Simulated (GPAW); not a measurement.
Records of electronic-structure calculations.

```json
{"subject": "SiO2 (Quartz, P3_121): the Si K absorption edge", "lattice_ang": [[4.9158, 0.0, 0.0], [-2.4579, 4.2572, 0.0], [0.0, 0.0, 5.4091]], "atoms": [["Si", 0.4697, 0.4697, 0.0], ["Si", 0.0, 0.5303, 0.6667], ["Si", 0.5303, 0.0, 0.3333], ["O", 0.8538, 0.268, 0.4523], ["O", 0.732, 0.5858, 0.7857], ["O", 0.4142, 0.1462, 0.119], ["O", 0.268, 0.8538, 0.5477], ["O", 0.5858, 0.732, 0.2143], ["O", 0.1462, 0.4142, 0.881]], "method": "X-ray absorption from dipole matrix elements to empty bands, plane-wave PAW PBE (and 1 further level or step)", "program": "GPAW 26.7.0", "settings_of_one_run": "absorber element Si, edge K, core hole FCH, cutoff 500 eV, 4×4×4 k-mesh, smearing width 0.02 eV, charge keyword 0 e, hole distance 4.916 Å, k mesh spectrum 5×5×4, empty bands 70, core width tabulated 0.48 eV", "cost": "5 runs, 13 min in all on 1 thread of Arm Neoverse V2, shared host (the runs of this entry)", "notes": "The holes are only 4.9 Å apart, so the shape is probably not converged with cell size; no larger cell was run here. The mesh is coarse (0.30 Å⁻¹ between points), so small maxima may be mesh ripples. The structure is a published determination, not relaxed.", "results": {"absorber_and_edge": "Si K, atom 1 of the ground-state input (counted from 1)", "surroundings": "4 O at 1.61 Å (tetrahedral, site symmetry 2)", "highest_intensity_below_16_ev": "2.8 eV above the zero, height 6.46", "photon_energy_of_the_zero_with_the_added_terms": "1841.9 eV (raw 1856.9 eV; uncertain by a few eV)"}}
```

[Logs are printed without paths, hosts, clocks, repeated set-up lines and the standing remarks that a program may print on its own settings, such as how far it seeks lower states.]

[Hosts, paths, dates, database ids (printed as entryN), source tags and the programs' standing remarks are cut or masked in the printed files.]

[Lists of maxima count a maximum above −3 eV only where it reaches 4 % of the highest in the window and stands out from its surroundings by 2 % of it (1.5 % where it reaches 55 %); shoulders and weaker maxima are passed over, and of the rest the first, up to two pre-edge ones and the few strongest are named.]
